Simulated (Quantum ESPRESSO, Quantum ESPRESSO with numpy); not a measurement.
**KBr: polar coupling, polarons and model mobilities**

Wanted: Fröhlich constants, polaron energies and a first estimate of mobilities in KBr. The cell was relaxed beforehand at this level; its volume lies 15.2 % under that of the starting entry.

Program: Quantum ESPRESSO 7.5. Level of theory: DFT LDA, scalar-relativistic, plane waves, PseudoDojo norm-conserving pseudopotentials. Results are calculated unless marked as measured.

Most raw output is cut from this account.

## (1) The starting structure

Symmetry: Pm-3m, No. 221, cubic system. The conventional cell has a = 3.827 Å, b = 3.827 Å, c = 3.827 Å, α = 90.00°, β = 90.00°, γ = 90.00°. Nearest to K lie 8 Br at 3.31 Å. Nearest to Br lie 8 K at 3.31 Å. Farther neighbours and most contacts between anions are not listed.

## (2) Ground state

The self-consistent density of the unstrained cell, on which its band runs build.

Input file scf.in:

```
&CONTROL
  calculation = 'scf'
  prefix      = 'x'
  outdir      = './tmp'
  pseudo_dir  = './pseudo'
  tprnfor     = .true.
  tstress     = .true.
/
&SYSTEM
  ibrav       = 0
  nat         = 2
  ntyp        = 2
  ecutwfc     = 72.0
  occupations = 'fixed'
  nbnd        = 10
/
&ELECTRONS
  conv_thr         = 1.0d-12
  mixing_beta      = 0.7
  electron_maxstep = 100
/
ATOMIC_SPECIES
 K      39.0983  K.upf
 Br     79.9040  Br.upf
CELL_PARAMETERS angstrom
     3.827325953    0.000000000    0.000000000
     0.000000000    3.827325953    0.000000000
     0.000000000    0.000000000    3.827325953
ATOMIC_POSITIONS crystal
 K      0.000000000   0.000000000   0.000000000
 Br     0.500000000   0.500000000   0.500000000
K_POINTS automatic
 6 6 6 0 0 0
```

Command:

```bash
> OMP_NUM_THREADS=1 mpirun -n 4 pw.x -nk 4 -in scf.in > scf.out
```

It took 4.3 s on 4 MPI ranks of Arm Neoverse V1, shared host; peak memory 0.08 GiB; 17 s of CPU time.

This step gave:

```yaml
free_energy: -1247.1291 eV
energy_per_atom: -623.5645 eV
volume_per_atom: 28.03 Å³
pressure: -0.006000 GPa
gap_on_the_ground_state_mesh: 4.034 eV
```

At this level the gap is 4.03 eV on the k-mesh of the self-consistent run, which can miss the band edges.

## (3) Curvature at the band edges

The curvature is taken from levels at small steps around each extremum, in 13 directions and at two step lengths.

Input file bands.in:

```
&CONTROL
  verbosity = 'high'
  calculation = 'bands'
  prefix      = 'x'
  outdir      = './tmp'
  pseudo_dir  = './pseudo'
/
&SYSTEM
  nbnd = 16
  ibrav       = 0
  nat         = 2
  ntyp        = 2
  ecutwfc     = 72.0
  occupations = 'fixed'
/
&ELECTRONS
  diago_full_acc = .true.
  diago_thr_init = 1.0d-9
  conv_thr         = 1.0d-12
  mixing_beta      = 0.7
  electron_maxstep = 100
/
ATOMIC_SPECIES
 K      39.0983  K.upf
 Br     79.9040  Br.upf
CELL_PARAMETERS angstrom
     3.827325953    0.000000000    0.000000000
     0.000000000    3.827325953    0.000000000
     0.000000000    0.000000000    3.827325953
ATOMIC_POSITIONS crystal
 K      0.000000000   0.000000000   0.000000000
 Br     0.500000000   0.500000000   0.500000000
K_POINTS crystal
 212
   0.000000000  0.000000000  0.000000000 1
   0.004873103  0.000000000  0.000000000 1
   0.000000000  0.004873103  0.000000000 1
   0.000000000  0.000000000  0.004873103 1
   0.003445804  0.003445804  0.000000000 1
   0.003445804 -0.003445804  0.000000000 1
   0.003445804  0.000000000  0.003445804 1
   0.003445804  0.000000000 -0.003445804 1
      [... 204 more points cut here ...]
```

Command:

```bash
> OMP_NUM_THREADS=1 mpirun -n 4 pw.x -nk 4 -in bands.in > bands.out
```

The job ended after 34 s (4 MPI ranks; peak memory 0.08 GiB; 2.2 min of CPU time).

Numbers from this step:

```yaml
gap: 4.034 eV
least_direct_gap_at_the_extrema: 4.356 eV
```

Principal masses from central differences at 0.008 and 0.03 1/Å; none where several bands meet, where no mass tensor could be fitted or where the gap at the point is too small for a parabola; 0.04 and 0.08 1/Å away from Γ, extrapolated to zero step, since the plane-wave count jumps with k. Band extrema:

```
      band  point  k1    k2    k3  valleys in the zone  degeneracy  E - E_VBM (eV)  direct gap there (eV)  m1 (m_e)  m2 (m_e)  m3 (m_e)  DOS mass of one valley (m_e)  conductivity mass (m_e)  non-parabolicity (1/eV)
conduction      Γ   0     0     0                    1           1           4.034                  4.356     0.301     0.301     0.301                         0.301                    0.301                        -
conduction      M   0  -0.5  -0.5                    3           1           4.893                  4.893     0.486     0.486     0.566                         0.512                     0.51                        -
   valence      M   0  -0.5  -0.5                    3           1               0                  4.893     0.377      2.73      2.73                          1.41                    0.885                        -
   valence      Γ   0     0     0                    1           3         -0.3226                  4.356         -         -         -                             -                        -                        -
```

The refined gap is 4.034 eV, within a few meV of the value on the ground-state mesh.

## (4) Deformation potentials

Levels of different cells share no zero. Differences between bands need none; single edges are taken against the potential at the nuclei and a deep semicore band.

This step: DFT LDA, scalar-relativistic, plane waves, PseudoDojo norm-conserving pseudopotentials (Quantum ESPRESSO with numpy post-processing).

Numbers from this step:

| Item | Value |
| --- | --- |
| bulk modulus | 24.6 GPa |
| conduction volume potential | -3.208 eV, from the deepest semicore band |
| valence volume potential | 0.772 eV, from the deepest semicore band |
| C11 | 54.4 GPa |
| C12 | 9.5 GPa |
| C44 | 8.9 GPa |
| effective acoustic potentials | 3.21 eV, electrons, as the scattering model takes them: the volume part, with a shear part where a uniaxial potential or b and d were obtained; below cubic symmetry the r.m.s. over the strain directions that were run, each counted once |
| volume deformation potential of the gap | -3.979 eV, dE_gap/dlnV |
| pressure coefficient of the gap | 162 meV/GPa |

Central differences at +-0.01; hydro per unit volume strain; trig: xy = yz = xz; mean over a degenerate set; potential at the nuclei: smooth potential under a Gaussian of 0.2 Å, mean over atoms; neither reference gives absolute potentials. Deformation, by row:

```
strain        band  point  kx (Å⁻¹)  ky (Å⁻¹)  kz (Å⁻¹)  dE/d(strain), from the electrostatic potential at the nuclei (eV)  the same from the deepest semicore band (eV)  lowest branch less the mean (eV)  highest branch less the mean (eV)
 hydro  conduction      Γ         0         0         0                                                             -3.931                                        -3.208                                 -                                  -
 hydro     valence      M         0    -0.821    -0.821                                                              0.048                                         0.772                                 -                                  -
    zz  conduction      Γ         0         0         0                                                             -3.924                                        -3.199                                 -                                  -
    zz     valence      M         0    -0.821    -0.821                                                              1.952                                         2.678                                 -                                  -
    zz     valence      M    -0.821    -0.821         0                                                             -3.768                                        -3.042                                 -                                  -
  trig  conduction      Γ         0         0         0                                                              0.025                                         0.023                                 -                                  -
  trig     valence      M         0    -0.821    -0.821                                                             -0.001                                        -0.003                                 -                                  -
```

One per cent more volume, by uniform scaling, moves the gap of 4.03 eV by -40 meV.

## (5) Linear response at Γ

The response to fields and displacements at Γ gives ε∞, the Born charges and the optical modes.

This step: DFT LDA, scalar-relativistic, plane waves, PseudoDojo norm-conserving pseudopotentials (Quantum ESPRESSO 7.5).

Input file ph.in:

```
phonons
&INPUTPH
  prefix = 'x'
  outdir = './tmp'
  fildyn = 'g.dyn'
  tr2_ph = 1.0d-16
  epsil  = .true.
/
0.000000000 0.000000000 0.000000000
```

scf.in is that of step 2.

Command:

```bash
> OMP_NUM_THREADS=1 mpirun -n 4 ph.x -nk 4 -in ph.in > ph.out
```

Run time: 52 s. Hardware: 4 MPI ranks; peak memory 0.29 GiB; 3.4 min of CPU time.

Numbers from this step:

| Item | Value |
| --- | --- |
| Γ frequencies | 4.69, 4.69, 4.69, 105.9, 105.9, 105.9 cm⁻¹ (negative: imaginary), no sum rule, no LO-TO term |
| Γ symmetry | T_1u G_15 G_4- I, T_1u G_15 G_4- I, T_1u G_15 G_4- I, T_1u G_15 G_4- I, T_1u G_15 G_4- I, T_1u G_15 G_4- I |

ε∞:

```
3.15 0.00 0.00
0.00 3.15 0.00
0.00 0.00 3.15
```

Born charge (rows field, columns displacement), before the sum rule (e), principal values of the symmetric part by kind of site:

```
atom  atoms with these values    low  middle   high   mean
  K1                        1   1.19    1.19   1.19   1.19
 Br2                        1  -1.20   -1.20  -1.20  -1.20
```

In full for K1:

```
1.19 0.00 0.00
0.00 1.19 0.00
0.00 0.00 1.19
```

Normalised displacements of the dynamical-matrix file; no sum rule. Modes at Γ, with each element's share of the kinetic energy:

```
mode  frequency (cm⁻¹)          symmetry  K %  Br %
   1               4.7  T_1u G_15 G_4- I   33    67
   2               4.7  T_1u G_15 G_4- I   33    67
   3               4.7  T_1u G_15 G_4- I   33    67
   4             105.9  T_1u G_15 G_4- I   67    33
   5             105.9  T_1u G_15 G_4- I   67    33
   6             105.9  T_1u G_15 G_4- I   67    33
```

Displacements in mode 4 (105.9 cm⁻¹), the largest set to 1:
```
K1   0.63  1.00  0.00
Br2 -0.31 -0.49  0.00
```

The ε∞ is isotropic, 3.15. Mean Born charge (rows field, columns displacement), before the sum rule: K1 1.19, Br2 -1.20 e.

## (6) dynmat.x

The dynamical matrix is diagonalised with the sum rule, and the modes' dipoles give the ionic part of the static constant.

Input file dynmat.in:

```
&INPUT
  fildyn = 'g.dyn'
  asr    = 'simple'
  fileig = 'dynmat.eig'
  lperm  = .true.
/
```

Command:

```bash
> dynmat.x -in dynmat.in > dynmat.out
```

Elapsed: 0.46 s, on 1 thread; peak memory 0.29 GiB.

Numbers from this step:

```
frequencies : 0, 0, 0, 105.8, 105.8, 105.8 cm⁻¹
```

Unit eigenvectors of the mass-weighted matrix after the sum rule; no LO-TO term. The modes at Γ (shares of kinetic energy by element, %):

```
mode  frequency (cm⁻¹)          symmetry  K %  Br %
   1               0.0  T_1u G_15 G_4- I   33    67
   2               0.0  T_1u G_15 G_4- I   33    67
   3               0.0  T_1u G_15 G_4- I   33    67
   4             105.8  T_1u G_15 G_4- I   67    33
   5             105.8  T_1u G_15 G_4- I   67    33
   6             105.8  T_1u G_15 G_4- I   67    33
```

Each mode apart, no LO-TO term. Lines of the infrared spectrum (strongest = 100):

```
position (cm⁻¹)  lines merged             label  IR intensity, relative
            106             3  T_1u G_15 G_4- I                     100
```

ε₀ (ions relaxed, fixed cell):

```
7.45 0.00 0.00
0.00 7.45 0.00
0.00 0.00 7.45
```

The highest mode in this list at Γ, 105.8 cm⁻¹, has its largest share on K (67 % of the kinetic energy). The infrared spectrum is led by the line at 106 cm⁻¹ (T_1u G_15 G_4- I).

## (7) Zone-centre modes with the field of longitudinal waves

Input file dynmat.in:

```
&INPUT
  fildyn = 'g.dyn'
  asr    = 'simple'
  fileig = 'dynmat.eig'
  q(1)   = 1.0
  q(2)   = 0.0
  q(3)   = 0.0
/
```

Command:

```bash
> dynmat.x -in dynmat.in > dynmat.out
```

Run time: 0.45 s. Hardware: 1 thread; peak memory 0.29 GiB.

This step gave:

```yaml
frequencies: 0, 0, 0, 105.8, 105.8, 162.6 cm⁻¹
```

## (8) Models fed with these numbers

The masses and dielectric data now enter closed formulas: Feynman's polaron for polar coupling, and, with the potentials and the stiffness, relaxation times for acoustic, polar and impurity scattering.

This step: DFT LDA, scalar-relativistic, plane waves, PseudoDojo norm-conserving pseudopotentials (Quantum ESPRESSO with numpy post-processing).

This step gave:

```
electron hydrogenic level : 74 meV, effective-mass donor or acceptor, conductivity mass and static constant
electron bohr radius      : 13.1 Å
```

Parabolic valleys; elastic rates added, polar scattering with in-scattering (Rode's ladder). Electrons at 300 K, model:

```
n = N_ionised (cm^-3)  mobility (cm²/Vs)  |S| (uV/K)  conductivity (S/cm)  power factor (uW/cm K²)
              1.00e15               52.5         939              0.00841                  0.00742
              1.00e16               52.1         742               0.0835                    0.046
              1.00e17               50.6         547                0.811                    0.242
              1.00e18               47.1         357                 7.55                    0.964
              1.00e19               47.4         177                 75.9                     2.38
              1.00e20               54.9          53                  879                     2.48
```

Isotropic Froehlich model, one effective LO mode; binding, v, w, mass and radius near 0 K, while the mobility takes v and w at 300 K. Polarons, by row:

```
 carrier  Froehlich alpha  alpha hw (meV)  Feynman binding energy (meV)     v     w  model mass v²/w² (band masses)  radius (Å)  Hellwarth mobility at 300 K (cm²/Vs)
electron             2.61            52.6                          54.8   3.3  2.57                            1.65          38                                  32.1
    hole             5.64             114                           127  4.42  1.91                            5.34        10.6                                  2.57
```

300 K, model. Table of mobility, electron, mobility by carriers:

```
carriers (cm^-3)  mobility, electron, mobility (cm²/Vs)
          1.0e15                                   52.5
          1.0e16                                   52.1
          1.0e17                                   50.6
          1.0e18                                   47.1
          1.0e19                                   47.4
          1.0e20                                   54.9
```

Models at n = N_ionised = 1e16 cm^-3; no intervalley or optical deformation scattering. Table of electron mobility by temperature; values in cm²/Vs:

```
temperature (K)  Hellwarth polaron  acoustic  polar optical  impurity  total
            100               95.1     27000            332      6980    283
            150               54.6     14700            129     10900    122
            200                 42      9550           81.5     15300   78.9
            300               32.1      5200           53.2     24700   52.1
            400               27.7      3380           43.2     35200   42.3
            500                 25      2420           37.7     46400   36.9
            700               21.7      1460           31.5     70900   30.6
```

Models at n = N_ionised = 1e16 cm^-3; no intervalley or optical deformation scattering. Hole mobility, Hellwarth polaron against temperature:

```
temperature (K)  hole mobility, Hellwarth polaron (cm²/Vs)
            100                                       6.17
            150                                       3.56
            200                                       2.92
            300                                       2.57
            400                                       2.44
            500                                       2.37
            700                                       2.25
```

Formulas: α = (e²/4πε₀ħ)(1/ε∞ − 1/ε₀)√(m/2ħω) with the density-of-states mass of one valley; Feynman's variational v and w at temperature (Ōsaka), with Hellwarth's mobility on the conductivity mass; acoustic rate ∝ D² kT g(E)/C; Brooks–Herring impurities; elastic rates added at each energy, and the polar term solved with its in-scattering on Rode's ladder of energies E ± ħω; hydrogenic level 13.6 eV · m/ε₀² on the conductivity mass. The relaxation-time rows were computed again from the same inputs, since a first pass had left out the in-scattering and read low.

The models took:

| Property | Result |
| --- | --- |
| masses from | DFT LDA, scalar-relativistic, plane waves, PseudoDojo norm-conserving pseudopotentials  |
| coupling from | DFT LDA, scalar-relativistic, plane waves, PseudoDojo norm-conserving pseudopotentials  |
| ε∞ | 3.152  |
| ε static | 7.446  |
| LO energy | 20.16 meV, effective (Hellwarth-Biaggio B) |
| longitudinal modulus | 43.6 GPa |
| potential reference | deepest semicore band  |
| electron DOS mass | 0.301 m_e, one valley and band |
| electron conductivity mass | 0.301 m_e |
| electron valleys or bands | 1  |
| electron deformation potential | 3.21 eV (0.5 at least) |
| hole DOS mass | 1.41 m_e, one valley and band |
| hole conductivity mass | 0.885 m_e |
| hole valleys or bands | 3  |

## (9) What came out

```
electron polaron                           : α = 2.61, binding 54.8 meV, Hellwarth mobility (polar modes) 32.1 cm²/Vs at 300 K
hole polaron                               : α = 5.64, binding 127 meV, Hellwarth mobility (polar modes) 2.57 cm²/Vs at 300 K
electron mobility, model, 300 K, 1e17 cm⁻³ : 50.6 cm²/Vs
electron hydrogenic level                  : 74 meV, effective-mass donor or acceptor, conductivity mass and static constant
electron bohr radius                       : 13.1 Å
```

In words: The relaxation-time mobilities include in-scattering, computed again from the inputs after a first pass without it. Both carriers couple with intermediate strength, and form large polarons of raised mass. No relaxation-time mobility is given for the hole: its polar coupling is too strong for a scattering picture. The continuum model cannot tell whether a carrier traps itself on a few atoms, as holes do in many halides and oxides. Two models stand side by side: the polaron model dresses the carrier and counts polar modes alone, while the relaxation-time model keeps the bare mass and adds acoustic and impurity scattering, so their mobilities need not agree. Hellwarth's formula also reads low where kT is well under the phonon energy, by about 3kT/2ħω. For electrons at 300 K and 1e16 cm⁻³ the polar optical scattering limits the model's mobility. These are closed-form models on parabolic, isotropic bands, good for trends. They leave out intervalley, optical deformation and piezoelectric scattering, so where polar coupling is weak the mobilities can be several times too high, for holes up to ten times. Semilocal functionals usually give gaps that are too small, and light masses that are too light along with them. Spin–orbit coupling is left out, which can shift and split bands of the heavier elements.

[Launcher and loader lines and one remark on files are left out of these logs.]

[Logs are printed without paths, hosts, clocks, repeated set-up lines and the standing remarks that a program may print on its own settings, such as how far it seeks lower states.]

[Hosts, paths, dates, database ids (printed as entryN), source tags and the programs' standing remarks are cut or masked in the printed files.]
